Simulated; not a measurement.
# ZrO2 (P2_1/c): band gap by G0W0 on PBE, part 3 of 3

How far does one-shot GW move the PBE gap of ZrO2 (P2_1/c)?

PBE, then G0W0 on it, plane waves, PAW. Known limits of the many-body steps: finite bands, screening cutoff and k mesh; no spin-orbit coupling in G0W0.

So far. Step 2 (Bands along the symmetry lines): Over mesh and path the gap is 3.712 eV, from k = Γ to k = (-0.500, 0.000, 0.000). The least direct gap found is 3.788 eV, at k = (-0.500, 0.000, 0.000). Step 3 (One-shot GW): Over 25 of 30 irreducible mesh points the G0W0 gap is 5.204 eV, from k = Γ to k = (-0.500, 0.000, 0.000). The PBE gap of this run on the mesh is 3.712 eV. The two states that bound the G0W0 gap lie that far apart at the start, so the correction of the gap is 5.204 − 3.712 = +1.492 eV.

In doubt: masses and optical values from hybrid runs of this build are listed as unsure (in some of the runs), which bears on the screening that GW takes from such a start.

**4. Spin-orbit coupling in PBE**

This run has two-component orbitals with spin-orbit coupling.

This step: DFT, PBE with spin-orbit coupling, plane waves, PAW; PAW set soft_1.

Input file input.yaml:

```yaml
crystal:
  lattice:
    - [5.1462, 0.0, 0.0]
    - [0.0, 5.2082, 0.0]
    - [-0.8543355407, 0.0, 5.2463940982]
  atoms:
    - { symbol: Zr, position: [0.2754, 0.0395, 0.2083] }
    - { symbol: Zr, position: [0.7246, 0.5395, 0.2917] }
    - { symbol: Zr, position: [0.7246, 0.9605, 0.7917] }
    - { symbol: Zr, position: [0.2754, 0.4605, 0.7083] }
    - { symbol: O, position: [0.07, 0.3317, 0.3447] }
    - { symbol: O, position: [0.93, 0.8317, 0.1553] }
    - { symbol: O, position: [0.93, 0.6683, 0.6553] }
    - { symbol: O, position: [0.07, 0.1683, 0.8447] }
    - { symbol: O, position: [0.4496, 0.7569, 0.4792] }
    - { symbol: O, position: [0.5504, 0.2569, 0.0208] }
    - { symbol: O, position: [0.5504, 0.2431, 0.5208] }
    - { symbol: O, position: [0.4496, 0.7431, 0.9792] }
kpoints:
  mp_grid: { grid: [4, 4, 4] }
  band_path:
    path:
      - [0.0, 0.0, 0.0]
      - [0.0, 0.5, 0.0]
      - [0.0, 0.5, 0.5]
      - [0.0, 0.0, 0.5]
      - [-0.5, 0.0, 0.5]
      - [-0.5, 0.5, 0.5]
      - [-0.5, 0.5, 0.0]
      - [-0.5, 0.0, 0.0]
    npoints: 1
hamiltonian:
  xc: pbe
  pseudopotentials: { kind: paw_fr, paw: { folder: soft_1 } }
scf:
  occupations: { method: fixed }
  n_extra_bands: 16
magnetization:
  noncollinear: true
  spin_orbit: true
output:
  eigenvalues: true
```

Launch:

```console
dft run input.yaml --threads 3 --pin off --max-ram 92160MiB --backend cuda --events-out ev --progress --plain --runs-dir out --devices 1 --max-vram 13GiB
```

Numbers of over 12 decimals in the logs are rounded to 6 here.

The log of the run:

```text
[...]
GPUs: using 1 of 1 available (devices: 1).
[...]
non-collinear run that drives no moment, with spin-orbit: no starting moment large enough to seed its density (crystal.atoms[].spin), no starting occupations that ask for one, no magnetisation constraint and no magnetic field, so the semilocal B_xc is pinned to zero
[...]
GPU FFT provider: cuFFT
GPU libraries: cuBLAS 13.8.2, cuFFT 12.4.0, cuSOLVER 12.3.4
Crystal: 12 atoms, lattice volume = 140.616 Å³
Basis set: ecut = 420 eV, 2751 PW (Γ)
Bands: 112, of which v1, the nominal top of the filled ones, is band 96 counted from 1 (95 counted from 0)
Symmetry: 4 space group operations + 4 with time reversal
[...]
k-points: 30 of 64
Projection manifold: j_resolved (fully-relativistic pseudo-atomic orbitals)
[...]
GPU buffer pool allocated for 46656 grid points (all kernels)
[...]
SCF iter   1: F=—  HF=-21300.122982 eV  |F-HF|=—  |Δ(HF+E_count)|=         —  Δρ=5.71e-2  dr2=4.53e0  dr2_m=0.00e0 (ungated)  ethr=3.10e-3  |M|=0.00e0 ∫|m|=0.00e0 μB  |m|>n=0.0e0 m-floor=0.0e0 τ_xc=0.0e0  β_m=0.30  ⟨swp⟩=3.7  Hψ=7270  notcnv=0  defer=328
[...]
spin=Noncollinear: Resta preconditioning applied to the charge; magnetization (m_x, m_y, m_z) channels mix plain (no charge-response kernel on spin).
SCF iter   2: F=—  HF=-21299.777629 eV  |F-HF|=—  |Δ(HF+E_count)|=   3.45e-1  Δρ=3.96e-2  dr2=2.06e0  dr2_m=0.00e0 (ungated)  ethr=3.10e-3  |M|=0.00e0 ∫|m|=0.00e0 μB  |m|>n=0.0e0 m-floor=0.0e0 τ_xc=0.0e0  β_m=0.55  ⟨swp⟩=1.5  Hψ=1976  notcnv=0  defer=328
[...]
SCF iter   9: F=-21299.641442 eV  HF=-21299.641442 eV  |F-HF|=2.60e-8  |Δ(HF+E_count)|=   1.32e-6  Δρ=4.15e-6  dr2=2.07e-8  dr2_m=0.00e0 (ungated)  ethr=1.04e-10  |M|=0.00e0 ∫|m|=0.00e0 μB  |m|>n=0.0e0 m-floor=0.0e0 τ_xc=0.0e0  ⟨swp⟩=13.2  Hψ=7166  notcnv=0
SCF 1 converged in 9 iterations: F = -21299.641442 eV  dr2 = 2.07e-8
[...]
SCF converged after 9 iterations
Magnetization: |M| = 0.0000 μB,  M = (+0.0000, +0.0000, +0.0000) μB
Absolute magnetization: 0.0000 μB (∫|m|)
  site 0: m = (+0.0000, +0.0000, +0.0000) μB, |m| = 0.0000 μB  (R = 0.85 Å)
  site 1: m = (+0.0000, +0.0000, +0.0000) μB, |m| = 0.0000 μB  (R = 0.85 Å)
  site 2: m = (+0.0000, +0.0000, +0.0000) μB, |m| = 0.0000 μB  (R = 0.85 Å)
  site 3: m = (+0.0000, +0.0000, +0.0000) μB, |m| = 0.0000 μB  (R = 0.85 Å)
  site 4: m = (+0.0000, +0.0000, +0.0000) μB, |m| = 0.0000 μB  (R = 0.85 Å)
  site 5: m = (+0.0000, +0.0000, +0.0000) μB, |m| = 0.0000 μB  (R = 0.85 Å)
  site 6: m = (+0.0000, +0.0000, +0.0000) μB, |m| = 0.0000 μB  (R = 0.85 Å)
  site 7: m = (+0.0000, +0.0000, +0.0000) μB, |m| = 0.0000 μB  (R = 0.85 Å)
  site 8: m = (+0.0000, +0.0000, +0.0000) μB, |m| = 0.0000 μB  (R = 0.89 Å)
  site 9: m = (+0.0000, +0.0000, +0.0000) μB, |m| = 0.0000 μB  (R = 0.89 Å)
  site 10: m = (+0.0000, +0.0000, +0.0000) μB, |m| = 0.0000 μB  (R = 0.89 Å)
  site 11: m = (+0.0000, +0.0000, +0.0000) μB, |m| = 0.0000 μB  (R = 0.89 Å)
Free energy (F): -21299.641442 eV
[...]
Internal energy: -21299.641442 eV  (E = F + TS)
E sigma→0 (E₀):  -21299.641442 eV
Fermi energy:    10.462000 eV
[...]
--- Band table (eV; the first three rows and the last of 30) ---
  k-point 0: bands = [... 92 lower, 10.2812, 10.2812, 10.4620, 10.4620, 14.5285, 14.5285, 14.8690, 14.8690, ... 12 higher]
  k-point 1: bands = [... 92 lower, 10.1144, 10.1144, 10.2340, 10.2340, 14.6015, 14.6015, 14.8910, 14.8910, ... 12 higher]
  k-point 2: bands = [... 92 lower, 10.0199, 10.0199, 10.0199, 10.0199, 14.7689, 14.7689, 14.7689, 14.7689, ... 12 higher]
  k-point 29: bands = [... 92 lower, 9.7754, 9.7754, 9.8030, 9.8030, 14.6216, 14.6216, 14.6299, 14.6299, ... 12 higher]
```

It took 16 s on 1 × NVIDIA H100 80GB HBM3 (shared by 6 runs) with 3 threads of AMD EPYC 7R13 (Zen 3), shared host; peak memory 1 GiB.

Numbers from this step:

```yaml
gap: 3.712 eV
valence_top_at: Γ
conduction_bottom_at: Y_2
least_direct_gap: 3.788 eV
```

Over mesh and listed points the gap is 3.712 eV, from k = Γ to k = (-0.500, 0.000, 0.000). The least direct gap found is 3.788 eV, at k = (-0.500, 0.000, 0.000). PBE+SOC against PBE: 3.712 − 3.712 = +0.000 eV, with the same mesh, set of files (read in its fully relativistic form for the spin-orbit run) and cutoff, and both edges at the same k points. The spin-orbit run sees mesh and listed points alone, so its gap is an upper bound: the coupling can move an edge off these points, and the change over the zone, its sign included where it is small, is not known.

**5. The runs together**

Each gap is the least one over the points named; times are wall times on shared hosts, not benchmarks. A G0W0 time includes the run's own self-consistent start. Runs with listed points see these and the mesh alone, so an edge that moves elsewhere is missed. Rows marked * are further runs, not shown as steps, whose inputs differ from the G0W0 step on the same start in the columns given; solver thresholds can differ too.

```csv
level,mesh,"files, cutoff","bands summed, screening",points,gap (eV),valence top,conduction bottom,least direct gap (eV),time
PBE,4×4×4,"soft_1 PAW, 420 eV",-,mesh and path,3.712,Γ,"(-0.500, 0.000, 0.000)",3.788,14 s
PBE+SOC,4×4×4,"soft_1 PAW, 420 eV",-,mesh and listed points,3.712,Γ,"(-0.500, 0.000, 0.000)",3.788,16 s
G0W0@PBE*,4×4×4,"soft_1 PAW, 420 eV","174, 54 eV",25 of 30 irreducible mesh points,5.284,Γ,"(-0.500, 0.000, 0.000)",5.371,33 s
G0W0@PBE*,4×4×4,"soft_1 PAW, 420 eV","406, 108 eV",25 of 30 irreducible mesh points,5.138,Γ,"(-0.500, 0.000, 0.000)",5.223,78 s
G0W0@PBE,4×4×4,"soft_1 PAW, 420 eV","819, 180 eV",25 of 30 irreducible mesh points,5.204,Γ,"(-0.500, 0.000, 0.000)",5.286,3 min
G0W0@PBE*,2×2×2,"soft_1 PAW, 420 eV","406, 108 eV",all 8 irreducible mesh points,5.134,Γ,"(-0.500, 0.000, 0.000)",5.220,17 s
G0W0@PBE*,4×4×4,"soft_1 PAW, 420 eV","406, 108 eV, plasmon pole",25 of 30 irreducible mesh points,5.127,Γ,"(-0.500, 0.000, 0.000)",5.217,1.7 min
```

Computed less measured, in eV, for the reports listed at the start; nothing is added to the computed values:

```csv
row,computed (eV),4.85 eV (2018),4.61 eV (2018)
"PBE, gap",3.712,−1.138,−0.898
"PBE+SOC, gap",3.712,−1.138,−0.898
"G0W0@PBE, gap",5.204,+0.354,+0.594
"G0W0@PBE, least direct gap",5.286,+0.436,+0.676
```

**6. Outcome**

- PBE gap over mesh and path: 3.712 eV, from k = Γ to k = (-0.500, 0.000, 0.000)
- G0W0@PBE gap over 25 of 30 irreducible mesh points: 5.204 eV, from k = Γ to k = (-0.500, 0.000, 0.000)
- PBE+SOC gap over mesh and listed points: 3.712 eV
- GW settings: 4×4×4 mesh, 771 empty bands, screening to 180 eV, PAW set soft_1 files
- known limits: finite bands, screening cutoff and k mesh; no spin-orbit coupling in G0W0

Over 25 of 30 irreducible mesh points the G0W0 gap is 5.204 eV, from k = Γ to k = (-0.500, 0.000, 0.000). The PBE gap of this run on the mesh is 3.712 eV. The two states that bound the G0W0 gap lie that far apart at the start, so the correction of the gap is 5.204 − 3.712 = +1.492 eV. The valence state moves by 9.790 − 10.462 = −0.672 eV and the conduction state by 14.994 − 14.173 = +0.821 eV, on the run's own scale; with 174 bands the edge states move by −0.188 and +1.385 eV, so the split between the edges depends on the bands and cutoff. Both edges that PBE shows over mesh and path lie at k points where levels were corrected. Levels at other points were not corrected, so a lower G0W0 gap elsewhere in the zone is not ruled out. From 174 bands and 54 eV to 819 bands and 180 eV the gap moves by 5.204 − 5.284 = −0.080 eV (rung by rung 5.284, 5.138, 5.204 eV); bands and screening cutoff rise together, so their parts are not told apart. The gap turns back along the series (5.284, 5.138, 5.204 eV), so no line is drawn and the limit is not known. With the 2×2×2 mesh in place of the 4×4×4 mesh and all else as in the G0W0@PBE row with 406 bands, the gap differs by 5.134 − 5.138 = −0.004 eV, and that of the start by 3.707 − 3.712 = −0.005 eV. With the plasmon pole model in place of the contour deformation model and all else as in the G0W0@PBE row with 406 bands, the gap differs by 5.127 − 5.138 = −0.011 eV. G0W0 on other starts in this series, not shown as steps and not all at these settings: 5.704 eV on HSE06 (4×4×4, soft_1 PAW, 406 bands, 108 eV) and 5.929 eV on PBE0 (4×4×4, soft_1 PAW, 406 bands, 108 eV). PBE+SOC against PBE: 3.712 − 3.712 = +0.000 eV, with the same mesh, set of files (read in its fully relativistic form for the spin-orbit run) and cutoff, and both edges at the same k points. The spin-orbit run sees mesh and listed points alone, so its gap is an upper bound: the coupling can move an edge off these points, and the change over the zone, its sign included where it is small, is not known. What spin-orbit coupling does to the G0W0 levels was not computed, so no sum with the G0W0 gap is formed. Against experiment, G0W0@PBE at 5.204 eV lies +0.354 eV from 4.85 eV (2018) and +0.594 eV from 4.61 eV (2018). The reports themselves run from 4.61 eV to 4.85 eV. The differences hold parts that these runs do not separate: finite bands, cutoffs and mesh, points of the zone that were not corrected, the start of G0W0, spin-orbit coupling missing from it, static nuclei, no electron-hole attraction, and what each experiment reads as the gap. How much each gives is not known from the steps shown. The G0W0 runs are scalar-relativistic. G0W0@PBE runs of this series with other atomic data on the same mesh, not shown as steps, give 5.138 eV (hard PAW, 930 eV, 406 bands, screening to 108 eV; the table's row with the same empty bands and screening cutoff has 5.138 eV); where bands and cutoffs differ too, the part of the files is not isolated.

[Paths, hosts, dates, memory and timing lines, banners, echoed tables and standing remarks are left out of the program output.]

[Logs are printed without paths, hosts, clocks, repeated set-up lines and the standing remarks that a program may print on its own settings, such as how far it seeks lower states.]

[Runs of the session that timed out or met a known fault of the program may be left out.]

[Cells called generated may have been cut or substituted from an entry of the Crystallography Open Database or the Materials Project.]

[Hosts, paths, dates, database ids (printed as entryN), source tags and the programs' standing remarks are cut or masked in the printed files.]

[Where an RPA ε∞ is given, it is that of the G0W0 mesh and is not shown converged in it. Names of k-points follow the symmetry that the program found, which can be lower than the space group named. Band edges on a path are those of the sampled points; other points can move an edge, and change direct to indirect where valleys lie close.]

[Hybrid gaps are those of their k-mesh and are not shown converged in it.]
